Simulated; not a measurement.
# KTaO3 (Pm-3m): V_K, q = +1

Wanted: the geometry of V_K at charge +1 in KTaO3 (Pm-3m), and the states that it brings. We take a cell of 40 host atoms with 1 K taken out.

Calculated with an electronic-structure code; plane-wave PAW DFT, LDA; relaxation and single points of a defect supercell at fixed charge in a uniform background.

## Step 1: Starting point

The cell holds 39 atoms: 8 Ta, 24 O and 7 K. Cell: a = 7.904 Å, b = 7.904 Å, c = 7.904 Å, α = 90.0°, β = 90.0°, γ = 90.0°. It derives from KTaO3 (space group Pm-3m). Nearest the centre at fractional (0.250, 0.250, 0.250): O2 at 2.79 Å, O3 at 2.79 Å, O4 at 2.79 Å, O22 at 2.79 Å, O23 at 2.79 Å, O7 at 2.79 Å, O33 at 2.79 Å, O9 at 2.79 Å. The cell carries charge +1.

Structure file:

```xyz
39
Lattice="7.9040 0.0000 0.0000 0.0000 7.9040 0.0000 0.0000 0.0000 7.9040" Properties=species:S:1:pos:R:3 pbc="T T T"
Ta    0.0000    0.0000    0.0000
O     0.0000    1.9760    0.0000
O     0.0000    0.0000    1.9760
O     1.9760    0.0000    0.0000
K     1.9760    1.9760    5.9280
Ta    0.0000    0.0000    3.9520
O     0.0000    1.9760    3.9520
O     0.0000    0.0000    5.9280
O     1.9760    0.0000    3.9520
K     1.9760    5.9280    1.9760
Ta    0.0000    3.9520    0.0000
O     0.0000    5.9280    0.0000
O     0.0000    3.9520    1.9760
O     1.9760    3.9520    0.0000
K     1.9760    5.9280    5.9280
Ta    0.0000    3.9520    3.9520
O     0.0000    5.9280    3.9520
O     0.0000    3.9520    5.9280
O     1.9760    3.9520    3.9520
K     5.9280    1.9760    1.9760
Ta    3.9520    0.0000    0.0000
O     3.9520    1.9760    0.0000
O     3.9520    0.0000    1.9760
O     5.9280    0.0000    0.0000
K     5.9280    1.9760    5.9280
Ta    3.9520    0.0000    3.9520
O     3.9520    1.9760    3.9520
O     3.9520    0.0000    5.9280
O     5.9280    0.0000    3.9520
K     5.9280    5.9280    1.9760
Ta    3.9520    3.9520    0.0000
O     3.9520    5.9280    0.0000
O     3.9520    3.9520    1.9760
O     5.9280    3.9520    0.0000
K     5.9280    5.9280    5.9280
Ta    3.9520    3.9520    3.9520
O     3.9520    5.9280    3.9520
O     3.9520    3.9520    5.9280
O     5.9280    3.9520    3.9520
```

Screening for the image-charge correction: ε∞ = 5.45, ε0 = 231.95, computed on the host (DFPT, LDA).

The cell's shortest repeat is 7.9 Å.

## Step 2: Relaxation, LDA

The atoms start from small random displacements, which break the site symmetry. Forces are taken at one point at (¼, ¼, ¼). The cell holds 1 electron fewer than the neutral one, with a uniform background that keeps it neutral on the whole.

File qp1.relax/input.yaml:

```yaml
crystal:
  lattice:
    - [3.95197806, 0.0, 0.0]
    - [0.0, 3.95197806, 0.0]
    - [0.0, 0.0, 3.95197806]
  atoms:
    - { symbol: K, position: [0.5, 0.5, 0.5] }
    - { symbol: Ta, position: [0.0, 0.0, 0.0] }
    - { symbol: O, position: [0.0, 0.5, 0.0] }
    - { symbol: O, position: [0.0, 0.0, 0.5] }
    - { symbol: O, position: [0.5, 0.0, 0.0] }
  supercell: [2, 2, 2]
  defects: [{ vacancy: 0 }]
total_charge: 1
basis:
  ecutwfc: 420
  xc_grid: 2
hamiltonian:
  xc: lda
kpoints:
  mp_grid: { grid: [1, 1, 1], shift: [0.25, 0.25, 0.25] }
scf:
  occupations: { method: fixed }
  max_iter: 60
output:
  forces: true
  charged_corrections: { epsilon: 5.45, static_epsilon: 231.95 }
relax:
  f_tol: 0.03
  max_steps: 80
  random_displacement: { seed: 7163 }
checkpoint:
  write: "../qp1.relax.run"
  compress: false
  write_wavefunctions: true
  write_every: 100000
```

Started as:

```sh
$ dft run input.yaml --threads 2 --pin off --max-ram 3768MiB --backend cpu --events-out ev --progress --plain --runs-dir out
```

Numbers of over 12 decimals in the logs are rounded to 6 here.

Log:

```text
[... repeated set-up lines and file paths are left out, and long positions are rounded to six places ...]
Engine: dft, aarch64-unknown-linux-gnu
Pseudopotentials: kind: paw
Pseudopotential: Ta, paw, valence charge 13, recommended cutoff 420 eV (normal), Ta.paw
Pseudopotential: O, paw, valence charge 6, recommended cutoff 420 eV (normal), O.paw
Pseudopotential: K, paw, valence charge 9, recommended cutoff 420 eV (normal), K.paw
Functional definition: SPW92
  exchange = slater_x
  correlation = pw_c
Crystal: 39 atoms, lattice volume = 493.780 Å³
Basis set: ecut = 420 eV, 9771 PW (Γ), exchange–correlation on 108×108×108 points (8 copies of the dense FFT grid, shifted against one another)
Bands: 194, of which v1, the nominal top of the filled ones, is band 155 counted from 1 (154 counted from 0)
Symmetry: 1 space group operations
k-points: 1
Non-local potential: Ta, projectors of the file, l = 0: 3, l = 1: 2, l = 2: 2, l = 3: 1
Non-local potential: O, projectors of the file, l = 0: 2, l = 1: 2, l = 2: 1
Non-local potential: K, projectors of the file, l = 0: 3, l = 1: 2, l = 2: 2
PAW form: soft (Blöchl's): semilocal exchange-correlation on the pseudo side does not see the compensation charge
PAW frozen core: Ta, regenerated for the run's functional, and the local potential with it (the file was generated under x = pbe(κ = 0.804, μ = 0.219515), c = pbe(β = 0.066725))
PAW frozen core: O, regenerated for the run's functional, and the local potential with it (the file was generated under x = pbe(κ = 0.804, μ = 0.219515), c = pbe(β = 0.066725))
PAW frozen core: K, regenerated for the run's functional, and the local potential with it (the file was generated under x = pbe(κ = 0.804, μ = 0.219515), c = pbe(β = 0.066725))
PAW one-centre angular grid: Ta, 590 points (default); XC on 64 Gauss nodes
PAW one-centre angular grid: O, 110 points (default); XC on 64 Gauss nodes
PAW one-centre angular grid: K, 110 points (default); XC on 64 Gauss nodes
Initial density: superposition of atomic densities (neutral atoms scaled as one to the charged cell's electrons: chi_scale 0, normalization atom), corrected by the library's trained network
Initial wavefunctions: pseudopotential atomic-orbital guess
Functional: x = slater, c = lda
SCF iter   1: F=—  HF=-101314.624292 eV  |F-HF|=—  |Δ(HF+E_count)|=         —  Δρ=3.06e-2  dr2=5.85e0  ethr=1.77e-3  ⟨swp⟩=5.0  Hψ=629  notcnv=0  defer=36
preconditioner: auto → Resta (q_TF=auto, 2.525 Å⁻¹)  ε∞=5.0  [insulator: Δε(μ)=0.059 eV  Ē_g=12.682 eV  n_scr=146 (ndim 8)  ℏωp=25.5 eV  f_vac=0.039  ε∞_Penn≈5.0]
SCF iter   2: F=—  HF=-101314.959593 eV  |F-HF|=—  |Δ(HF+E_count)|=   3.35e-1  Δρ=3.63e-2  dr2=8.27e0  ethr=1.77e-3  ⟨swp⟩=2.0  Hψ=327  notcnv=0  defer=35
SCF iter   3: F=—  HF=-101314.040124 eV  |F-HF|=—  |Δ(HF+E_count)|=   9.19e-1  Δρ=2.08e-2  dr2=2.48e0  ethr=1.77e-3  ⟨swp⟩=2.0  Hψ=270  notcnv=0  defer=35
SCF iter   4: F=—  HF=-101314.003326 eV  |F-HF|=—  |Δ(HF+E_count)|=   3.68e-2  Δρ=2.42e-2  dr2=3.96e0  ethr=8.00e-4  ⟨swp⟩=2.0  Hψ=208  notcnv=0  defer=32
SCF iter   5: F=—  HF=-101313.909604 eV  |F-HF|=—  |Δ(HF+E_count)|=   9.37e-2  Δρ=1.36e-2  dr2=9.44e-1  ethr=8.00e-4  ⟨swp⟩=2.0  Hψ=163  notcnv=0  defer=32
SCF iter   6: F=—  HF=-101313.889274 eV  |F-HF|=—  |Δ(HF+E_count)|=   2.03e-2  Δρ=1.44e-2  dr2=1.32e0  ethr=3.05e-4  ⟨swp⟩=2.0  Hψ=163  notcnv=0  defer=32
SCF iter   7: F=—  HF=-101313.868494 eV  |F-HF|=—  |Δ(HF+E_count)|=   2.08e-2  Δρ=1.60e-2  dr2=1.76e0  ethr=3.05e-4  ⟨swp⟩=1.0  Hψ=162  notcnv=0  defer=32
SCF iter   8: F=—  HF=-101313.857674 eV  |F-HF|=—  |Δ(HF+E_count)|=   1.08e-2  Δρ=1.21e-2  dr2=1.02e0  ethr=3.05e-4  ⟨swp⟩=1.0  Hψ=162  notcnv=0  defer=32
SCF iter   9: F=—  HF=-101313.840533 eV  |F-HF|=—  |Δ(HF+E_count)|=   1.71e-2  Δρ=5.35e-3  dr2=6.96e-2  ethr=3.05e-4  ⟨swp⟩=1.0  Hψ=207  notcnv=0  defer=32
SCF iter  10: F=—  HF=-101313.833933 eV  |F-HF|=—  |Δ(HF+E_count)|=   6.60e-3  Δρ=4.26e-3  dr2=6.12e-2  ethr=2.24e-5  ⟨swp⟩=1.0  Hψ=162  notcnv=0  defer=32
SCF iter  11: F=—  HF=-101313.834001 eV  |F-HF|=—  |Δ(HF+E_count)|=   6.74e-5  Δρ=1.16e-2  dr2=6.89e-1  ethr=1.97e-5  ⟨swp⟩=2.0  Hψ=163  notcnv=0  defer=32  recentre
SCF iter  12: F=—  HF=-101313.830860 eV  |F-HF|=—  |Δ(HF+E_count)|=   3.14e-3  Δρ=6.66e-3  dr2=3.07e-1  ethr=1.97e-5  ⟨swp⟩=2.0  Hψ=163  notcnv=0  defer=32
SCF iter  13: F=—  HF=-101313.836335 eV  |F-HF|=—  |Δ(HF+E_count)|=   5.48e-3  Δρ=6.29e-3  dr2=1.93e-1  ethr=1.97e-5  ⟨swp⟩=2.0  Hψ=163  notcnv=0  defer=32
SCF iter  14: F=—  HF=-101313.829304 eV  |F-HF|=—  |Δ(HF+E_count)|=   7.03e-3  Δρ=3.27e-3  dr2=4.88e-2  ethr=1.97e-5  ⟨swp⟩=1.0  Hψ=162  notcnv=0  defer=32
SCF iter  15: F=—  HF=-101313.828170 eV  |F-HF|=—  |Δ(HF+E_count)|=   1.13e-3  Δρ=4.46e-3  dr2=1.22e-1  ethr=1.58e-5  ⟨swp⟩=1.0  Hψ=162  notcnv=0  defer=32  recentre
SCF iter  16: F=—  HF=-101313.829154 eV  |F-HF|=—  |Δ(HF+E_count)|=   9.85e-4  Δρ=8.73e-3  dr2=4.72e-1  ethr=1.58e-5  ⟨swp⟩=1.0  Hψ=162  notcnv=0  defer=32
SCF iter  17: F=—  HF=-101313.827179 eV  |F-HF|=—  |Δ(HF+E_count)|=   1.98e-3  Δρ=2.37e-3  dr2=3.80e-2  ethr=1.58e-5  ⟨swp⟩=1.0  Hψ=162  notcnv=0  defer=32
SCF iter  18: F=—  HF=-101313.828878 eV  |F-HF|=—  |Δ(HF+E_count)|=   1.70e-3  Δρ=4.90e-3  dr2=1.35e-1  ethr=1.23e-5  ⟨swp⟩=1.0  Hψ=162  notcnv=0  defer=32  recentre
SCF iter  19: F=—  HF=-101313.827047 eV  |F-HF|=—  |Δ(HF+E_count)|=   1.83e-3  Δρ=1.56e-3  dr2=1.63e-2  ethr=1.23e-5  ⟨swp⟩=1.0  Hψ=162  notcnv=0  defer=32
SCF iter  20: F=—  HF=-101313.827974 eV  |F-HF|=—  |Δ(HF+E_count)|=   9.28e-4  Δρ=2.05e-3  dr2=1.81e-2  ethr=5.25e-6  ⟨swp⟩=1.0  Hψ=162  notcnv=0  defer=32
SCF iter  21: F=—  HF=-101313.828226 eV  |F-HF|=—  |Δ(HF+E_count)|=   2.52e-4  Δρ=1.46e-3  dr2=5.80e-3  ethr=5.25e-6  ⟨swp⟩=1.0  Hψ=162  notcnv=0  defer=32
SCF iter  22: F=—  HF=-101313.828192 eV  |F-HF|=—  |Δ(HF+E_count)|=   3.46e-5  Δρ=2.26e-3  dr2=2.27e-2  ethr=1.87e-6  ⟨swp⟩=1.0  Hψ=162  notcnv=0  defer=32  recentre
SCF iter  23: F=—  HF=-101313.827907 eV  |F-HF|=—  |Δ(HF+E_count)|=   2.85e-4  Δρ=8.70e-4  dr2=2.87e-3  ethr=1.87e-6  ⟨swp⟩=1.0  Hψ=162  notcnv=0  defer=32
SCF iter  24: F=—  HF=-101313.828092 eV  |F-HF|=—  |Δ(HF+E_count)|=   1.85e-4  Δρ=4.77e-3  dr2=1.45e-1  ethr=9.26e-7  ⟨swp⟩=1.0  Hψ=162  notcnv=0  defer=32  recentre
SCF iter  25: F=—  HF=-101313.827817 eV  |F-HF|=—  |Δ(HF+E_count)|=   2.75e-4  Δρ=1.35e-3  dr2=8.82e-3  ethr=9.26e-7  ⟨swp⟩=1.0  Hψ=162  notcnv=0  defer=32
SCF iter  26: F=—  HF=-101313.827850 eV  |F-HF|=—  |Δ(HF+E_count)|=   3.27e-5  Δρ=2.20e-3  dr2=3.38e-2  ethr=9.26e-7  ⟨swp⟩=1.0  Hψ=162  notcnv=0  defer=32  recentre
[...]
SCF iter  18: F=—  HF=-101314.973859 eV  |F-HF|=—  |Δ(HF+E_count)|=   3.66e-8  Δρ=6.94e-6  dr2=2.18e-7  ethr=9.87e-10  ⟨swp⟩=1.0  Hψ=162  notcnv=0  defer=32
SCF iter  19: F=—  HF=-101314.973859 eV  |F-HF|=—  |Δ(HF+E_count)|=   1.69e-9  Δρ=5.35e-6  dr2=1.96e-7  ethr=7.03e-11  ⟨swp⟩=1.0  Hψ=162  notcnv=0  defer=32
SCF iter  20: F=—  HF=-101314.973859 eV  |F-HF|=—  |Δ(HF+E_count)|=   5.20e-9  Δρ=5.99e-6  dr2=2.58e-7  ethr=6.31e-11  ⟨swp⟩=1.0  Hψ=162  notcnv=0  defer=32
SCF iter  21: F=-101314.973859 eV  HF=-101314.973859 eV  |F-HF|=5.30e-8  |Δ(HF+E_count)|=   3.29e-9  Δρ=3.05e-6  dr2=6.52e-8  ethr=3.23e-11  ⟨swp⟩=2.0  Hψ=506  notcnv=0
SCF 5 converged in 21 iterations: F = -101314.973859 eV  dr2 = 6.52e-8
relax step   5: F+E_penalty+E_count = -101314.97385940 eV  Δ(F+E_penalty+E_count) = -2.492e-3 eV  max|allowed force component| = 2.210e-2 eV/Å  Δτ_max = 0.0086 Å  (21 SCF iters, accepted)
NSCF: frozen V_eff on 1 k-points
the band table was solved once a step of the walk had ended and its energy, with any forces and stress, was formed, with the checks that follow a solve (912 applications of the Hamiltonian). They found nothing against the state; [...]
SCF converged after 21 iterations
Free energy (F): -101314.973859 eV
Harris-Foulkes:  -101314.973859 eV  (|F-HF|=5.30e-8)
Internal energy: -101314.973859 eV  (E = F + TS)
E sigma→0 (E₀):  -101314.973859 eV
Fermi energy:    7.858166 eV
--- Per-component energies (eV) ---
  E_band       = -2151.798211
  E_kinetic    = 8862.902606
  E_local      = -18321.952086  (includes V_loc(G=0)·N_el)
  E_nonlocal   = 1465.386012
  E_hartree    = 6442.610636
  E_xc         = -4395.249522
  E_vxc        = -5001.317168  (∫ρ·V_xc dr)
  E_paw        = -73922.147774  (= ΣΔE_a)
  E_vpaw       = -2042.101009  (= ΣTr[D̂ρ^β])
  E_aug_tail   = 0.059543  (compensation charges beyond the density's cutoff)
  E_ewald      = -21452.783112
  E_core_change = 6.199838  (= ΣΔE_core)
  E_smearing   = -0.000000  (= −TS)
  E_closure    = 0.000000  (closes the sum)
  E_deformation_potential = 18.443385  (in the stress; not in F)
  Σ components = -101314.973859   (vs F -101314.973859, Δ=0.00e0)
--- Forces (eV/Å), atoms counted from 1 ---
  atom   1  Ta     0.01275641    -0.00609635    -0.00158347
  atom   2  O      0.00569932     0.00286224    -0.00587767
  atom   3  O     -0.00295569    -0.01510463    -0.00940769
  atom   4  O     -0.00418438     0.00024736    -0.01162669
  atom   5  K      0.00687584    -0.00596190    -0.00263029
  atom   6  Ta    -0.00156264     0.01128166     0.01255097
  atom   7  O     -0.00604089    -0.00405558     0.00301591
  atom   8  O     -0.00117990    -0.01251826     0.00287290
  atom   9  O     -0.01536571    -0.00530442     0.00719049
  atom  10  K     -0.00694428     0.00768890     0.00160989
  atom  11  Ta    -0.01009976    -0.00212242    -0.00202200
  atom  12  O      0.00502645    -0.00811873    -0.00494825
  atom  13  O     -0.00358711     0.00377854     0.00764673
  atom  14  O     -0.00679552     0.00570684    -0.00061904
  atom  15  K     -0.00796469    -0.00727947     0.00103038
  atom  16  Ta    -0.00079633     0.01861797    -0.00201086
  atom  17  O      0.00004552     0.00373200     0.00294696
  atom  18  O     -0.00066296     0.00255083     0.00336997
  atom  19  O     -0.00145814    -0.00022677    -0.00579410
  atom  20  K     -0.00076853     0.00451120    -0.00037339
  atom  21  Ta     0.00782958    -0.01269874     0.00142430
  atom  22  O     -0.00218391     0.00997445    -0.00194208
  atom  23  O     -0.00260702    -0.00051759     0.00119993
  atom  24  O     -0.00975405    -0.00274626    -0.01188807
  atom  25  K      0.01010689    -0.00077256     0.00247136
  atom  26  Ta     0.02209691    -0.01314452     0.00830727
  atom  27  O      0.00411651     0.01291073     0.00281695
  atom  28  O     -0.00648686     0.00167464    -0.00294749
  atom  29  O      0.00335377     0.00304052     0.01164643
  atom  30  K     -0.00161862     0.01231639     0.00454269
  atom  31  Ta     0.00616754    -0.00581988    -0.00053354
  atom  32  O     -0.00229188     0.00417107    -0.00666979
  atom  33  O      0.00338068    -0.00020040     0.00368887
  atom  34  O     -0.00502252     0.00683769    -0.00027066
  atom  35  K     -0.00279344     0.00213453    -0.00695495
  atom  36  Ta     0.00937028    -0.01998215    -0.00110875
  atom  37  O      0.00236070     0.01143551     0.00564007
  atom  38  O      0.00498364     0.00225376     0.00221345
  atom  39  O     -0.00106856    -0.00508007    -0.00686089
  max |Σ_I F_I| component: 1.16e-4 eV/Å
--- Charged-cell corrections in eV (Makov–Payne, q = +1.000 e, ε = 231.950) ---
  F (periodic)     = -101314.973859  (uncorrected; the corrections below are reported, never added to it)
  E_corr1          = +0.011143  (monopole, q²α_M/2εL)
  F Makov-Payne    = -101314.962717  (F + E_corr1; no measured alignment; for a localised charge, not one spread in a band: unchecked)
  no potential alignment in this run, which stands beside a crystal: run the host's input off dft write-host-input, and read the two finished runs by dft place-levels (neither reads a slab, a wire or a sheet, whose cell leaves a vacuum)
--- Band table (eV) ---
  k-point 0: bands = ["-59.1105", "-59.1096", "-59.1078", "-59.1077", [... 186 left out ...] "16.9068", "16.9075", "16.9834", "16.9851"]
--- Relaxed structure (5 steps of the walk, 4 accepted, 0 SCFs on fresh bases) ---
  F+E_penalty+E_count = -101314.97385940 eV   max|allowed force component| = 2.210e-2 eV/Å
  atoms:
    - { symbol: Ta, position: [0.001897, 0.001491, 0.001811] }
    - { symbol: O, position: [-0.003596, 0.248945, -0.003591] }
    - { symbol: O, position: [-0.003211, -0.003910, 0.249576] }
    - { symbol: O, position: [0.249799, -0.004379, -0.003455] }
    - { symbol: K, position: [0.249782, 0.249274, 0.749825] }
    - { symbol: Ta, position: [0.001242, 1.3959190262852143e-5, 0.498041] }
    - { symbol: O, position: [-0.002232, 0.249054, 0.502206] }
    - { symbol: O, position: [-0.000388, -0.000988, 0.749446] }
    - { symbol: O, position: [0.250125, -0.003152, 0.502095] }
    - { symbol: K, position: [0.250166, 0.748861, 0.249640] }
    - { symbol: Ta, position: [0.001680, 0.497756, 0.001189] }
    - { symbol: O, position: [-0.000558, 0.748881, -0.000481] }
    - { symbol: O, position: [-0.002181, 0.501405, 0.249777] }
    - { symbol: O, position: [0.250151, 0.501409, -0.002651] }
    - { symbol: K, position: [0.250217, 0.749415, 0.749768] }
    - { symbol: Ta, position: [0.001449, 0.497068, 0.498317] }
    - { symbol: O, position: [8.426505042348981e-5, 0.749065, 0.499797] }
    - { symbol: O, position: [1.8317378340263603e-5, 0.499206, 0.749805] }
    - { symbol: O, position: [0.250311, 0.502698, 0.503536] }
    - { symbol: K, position: [0.749976, 0.249048, 0.249769] }
    - { symbol: Ta, position: [0.498317, 0.000688, 0.001092] }
    - { symbol: O, position: [0.502499, 0.249043, -0.002668] }
    - { symbol: O, position: [0.502515, -0.003231, 0.249717] }
    - { symbol: O, position: [0.749769, -0.001211, -0.000230] }
    - { symbol: K, position: [0.749671, 0.249115, 0.749629] }
    - { symbol: Ta, position: [0.498214, 0.001034, 0.498027] }
    - { symbol: O, position: [0.503488, 0.249428, 0.503163] }
    - { symbol: O, position: [0.500421, -0.001059, 0.749762] }
    - { symbol: O, position: [0.750047, -0.001061, 0.499500] }
    - { symbol: K, position: [0.750058, 0.748742, 0.249610] }
    - { symbol: Ta, position: [0.498711, 0.497712, 0.001307] }
    - { symbol: O, position: [0.500280, 0.749061, -0.000150] }
    - { symbol: O, position: [0.503508, 0.502509, 0.250051] }
    - { symbol: O, position: [0.750128, 0.498994, -0.000279] }
    - { symbol: K, position: [0.750105, 0.749101, 0.749937] }
    - { symbol: Ta, position: [0.497722, 0.497439, 0.497702] }
    - { symbol: O, position: [0.500384, 0.749480, 0.499957] }
    - { symbol: O, position: [0.500462, 0.499574, 0.750139] }
    - { symbol: O, position: [0.750437, 0.499746, 0.500443] }
```

It took 2.3 min on 2 threads of Arm Neoverse N1, shared host; peak memory 0.8 GiB.

The steps of the relaxation:

```csv
step,energy less that of the first step (eV),largest force component (eV/Å)
1,0.0000,2.0826
2,-0.8443,0.5553
3,-1.1436,0.0899
4,-1.1406,0.2089
5,-1.1461,0.0221
```

Relaxation step 4 was tried and not accepted.

The atoms that moved most (Å, from the sites as typed, ahead of the random displacement, the mean shift of all atoms taken out):

```csv
atom,dx,dy,dz,length
O19,0.002,0.028,0.030,0.041
O2,-0.029,-0.002,-0.027,0.039
O33,0.027,0.027,0.002,0.038
O27,0.027,0.002,0.027,0.038
O4,-0.002,-0.028,-0.026,0.038
O3,-0.026,-0.024,-0.002,0.035
Ta1,0.015,0.019,0.016,0.029
Ta36,-0.018,-0.013,-0.016,0.028
```

Final coordinates:

```xyz
39
Lattice="7.9040 0.0000 0.0000 0.0000 7.9040 0.0000 0.0000 0.0000 7.9040" Properties=species:S:1:pos:R:3 pbc="T T T"
Ta    0.0150    0.0118    0.0143
O    -0.0284    1.9676   -0.0284
O    -0.0254   -0.0309    1.9726
O     1.9744   -0.0346   -0.0273
K     1.9743    1.9702    5.9266
Ta    0.0098    0.0001    3.9365
O    -0.0176    1.9685    3.9694
O    -0.0031   -0.0078    5.9236
O     1.9770   -0.0249    3.9685
K     1.9773    5.9190    1.9731
Ta    0.0133    3.9342    0.0094
O    -0.0044    5.9191   -0.0038
O    -0.0172    3.9631    1.9742
O     1.9772    3.9631   -0.0210
K     1.9777    5.9233    5.9261
Ta    0.0115    3.9288    3.9387
O     0.0007    5.9206    3.9504
O     0.0001    3.9457    5.9264
O     1.9784    3.9733    3.9799
K     5.9278    1.9685    1.9742
Ta    3.9387    0.0054    0.0086
O     3.9717    1.9684   -0.0211
O     3.9719   -0.0255    1.9737
O     5.9261   -0.0096   -0.0018
K     5.9254    1.9690    5.9250
Ta    3.9379    0.0082    3.9364
O     3.9795    1.9715    3.9770
O     3.9553   -0.0084    5.9261
O     5.9283   -0.0084    3.9480
K     5.9284    5.9180    1.9729
Ta    3.9418    3.9339    0.0103
O     3.9542    5.9205   -0.0012
O     3.9797    3.9718    1.9764
O     5.9290    3.9440   -0.0022
K     5.9288    5.9209    5.9275
Ta    3.9340    3.9317    3.9338
O     3.9550    5.9239    3.9516
O     3.9556    3.9486    5.9291
O     5.9314    3.9500    3.9555
```

The largest force component ends at 0.0221 eV/Å, within the tolerance of 0.03 eV/Å. The energy fell by 1.15 eV, counted from the randomly displaced start.

Neighbours of the ideal centre at the end:

```csv
atom,distance (Å)
O13,2.815
O14,2.817
O7,2.819
O22,2.823
O9,2.824
O23,2.827
O33,2.828
O19,2.829
O27,2.832
O3,2.834
O2,2.835
O4,2.838
```

[end of part 1 of 2]

[Logs are printed without paths, hosts, clocks, repeated set-up lines and the standing remarks that a program may print on its own settings, such as how far it seeks lower states.]

[Hosts, paths, dates, database ids (printed as entryN), source tags and the programs' standing remarks are cut or masked in the printed files.]

[A defect's name tells the site on which it was built; relaxed atoms can leave that site.]

[For some hosts the program warned that the k-mesh of the response run may be too coarse for force constants and the static dielectric constant; such warnings are not shown here.]
